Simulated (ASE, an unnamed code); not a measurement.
**What do other settings change for C6BrNF4 (C2/c) (96 atoms)?**

The cell holds 96 atoms: 48 C, 8 Br, 8 N and 32 F. Its edges and angles: a = 13.707 Å, b = 5.597 Å, c = 18.138 Å, α = 90.0°, β = 103.3°, γ = 90.0°. It derives from C6BrNF4 (C2/c), repeated 1×1×1. C6BrNF4, space group C2/c, structure from the Crystallography Open Database, 1 x 1 x 1 conventional cells; every coordinate displaced by a Gaussian of 0.02 Å.

Geometry: as in the input.

Reference run: Kohn-Sham DFT, PBE, PAW (set soft_2), plane waves (unnamed code), cutoff 420 eV, k-mesh 1×3×1, gaussian smearing of 0.05 eV.

```
r.m.s. force component                           : 1.067 eV/Å
pressure                                         : 3.166 GPa
gap (highest filled to lowest empty level) : 1.666 eV
SCF cycles                                       : 10
time                                             : 60 s on 4 threads of Arm Neoverse V2, shared host
```

Q: Estimate how much each variant changes the results, and its time and memory.
- k-mesh 2×4×2
- functional PBEsol
- own harder PAW set (1050 eV)
- cutoff 600 eV
- support functions low
- cutoff 500 eV
- dispersion D3(BJ)
- Γ point alone

Each row is set against the plane-wave reference (Kohn-Sham DFT, PBE, PAW (set soft_2), plane waves; r.m.s. force component 1.07 eV/Å). Energies are set beside the reference only for runs with its functional, potentials and electron count. The program adds a Pulay correction for the finite basis to its stress, so pressure follows the cutoff otherwise than in a code without one. Times are for 4 threads of Arm Neoverse V2, shared host. The reference's time includes the DOS, ELF and grids, which some other runs skip.

```
                         run  Δ force, r.m.s. (meV/Å)  share of r.m.s. force (%)  Δ energy (meV/atom)  Δ pressure (GPa)  Δ gap (eV)  cycles     time  host memory (GiB)
                   reference                        -                          -                    -                 -           -      10     60 s                3.6
                k-mesh 2×4×2                    0.545                     0.0511              -0.0493           -0.0041     -0.0055      10  4.8 min                9.5
           functional PBEsol                      168                       15.8                    -             -2.13     -0.0423      11     57 s                3.7
own harder PAW set (1050 eV)                     16.8                       1.57                    -            0.0308     -0.0011      16  5.6 min                 11
               cutoff 600 eV                     2.32                      0.218                -4.42           -0.0062      3.0e-4      10     93 s                5.8
       support functions low                     3.59                      0.337                -5.84           -0.0063      3.0e-4      13  2.9 min                3.5
               cutoff 500 eV                     1.50                      0.141                -3.65            0.0015      2.0e-4      10     72 s                4.6
           dispersion D3(BJ)                     19.8                       1.85                    -            -0.850           0      10     55 s                3.7
               Γ point alone                     77.1                       7.23                -12.3            -0.266      0.0108      10     16 s                1.6
```

Among the changes of functional, dispersion, potentials or spin set against this reference, functional PBEsol moves the forces most, by 168 meV/Å r.m.s. (16 %). Among numerical settings the force difference runs from 0.55 meV/Å (k-mesh 2×4×2) to 77 meV/Å (Γ point alone). At 96 atoms the run with support functions low takes roughly 2.9 times the time of plane waves (whose run also made extra analyses, so the like-for-like ratio is larger), in 13 SCF cycles against 10. Differences between support functions and plane waves include what basis error the plane-wave run still has. The cell is under 6 Å thick along one periodic direction, so every atom has periodic images of itself close by, which move with it.

[Logs are printed without paths, hosts, clocks, repeated set-up lines and the standing remarks that a program may print on its own settings, such as how far it seeks lower states.]

[Hosts, paths, dates, database ids (printed as entryN), source tags and the programs' standing remarks are cut or masked in the printed files.]
